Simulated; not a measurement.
# Calculated records

## Lattice dynamics of LuPd3 (Pm-3m)

It takes space group Pm-3m (No. 221, cubic). The conventional cell has a = 4.018 Å, b = 4.018 Å, c = 4.018 Å, α = 90.00°, β = 90.00°, γ = 90.00°. Lu has 12 Pd at 2.84 Å nearest. Nearest to Pd lie 4 Lu at 2.84 Å and 8 Pd at 2.84 Å. Farther neighbours are not listed.

```yaml
method: DFT PBEsol, scalar-relativistic, plane waves, PAW
program: unnamed code
settings_of_one_run: cutoff 420 eV, 12×12×12 k-mesh, 2×2×2 q-mesh, Methfessel-Paxton occupations, smearing width 0.2 eV
cost: 4 runs, 6.5 min in all on 8 threads of Arm Neoverse V1, shared host (the runs of this entry)
notes: The program’s warnings: eigensolver not converged. With no gap, or one that is small against the smearing, the frequencies hang on the k mesh and the smearing, most of all near Kohn anomalies. The phonon runs are without spin polarisation, although the cell has an odd electron count. Spin-orbit coupling is left out, which can matter for the heavy elements here. A phonon run warned that its eigensolver left some bands unconverged in a pass. The q mesh stands for a supercell only 8.0 Å across, so branches between the solved wavevectors are rough. These are harmonic frequencies at zero temperature: anharmonic shifts, linewidths and thermal expansion are left out.
space_group_after_relaxation_within_0p01_a: Pm-3m
volume_per_atom: 16.2 Å³
electronic_character: no gap on this mesh
highest_optical_mode_at_the_zone_centre_no_lo_to_term: 183 cm⁻¹
lowest_optical_zone_centre_mode: 116 cm⁻¹
lowest_mode_on_the_q_mesh_acoustic_modes_at_gamma_apart: 75.4 cm⁻¹
highest_frequency_on_the_path_or_at_a_solved_wavevector: 195 cm⁻¹
zero_point_energy_per_atom: 23.5 meV
heat_capacity_at_300_k: 24.1 J/(mol atoms K)
vibrational_entropy_at_300_k: 39.0 J/(mol atoms K)
debye_temperature_second_moment: 244 K
imaginary_modes_on_the_2x2x2_q_mesh: none
```

The structure is a minimum as far as tested: no mode is imaginary at the 4 irreducible wavevectors of the 2×2×2 mesh, and the softest away from the acoustic zeros lies at 75 cm⁻¹. The optical modes at Γ span 116 to 183 cm⁻¹.

[Logs are printed without paths, hosts, clocks, repeated set-up lines and the standing remarks that a program may print on its own settings, such as how far it seeks lower states.]

[Hosts, paths, dates, database ids (printed as entryN), source tags and the programs' standing remarks are cut or masked in the printed files.]
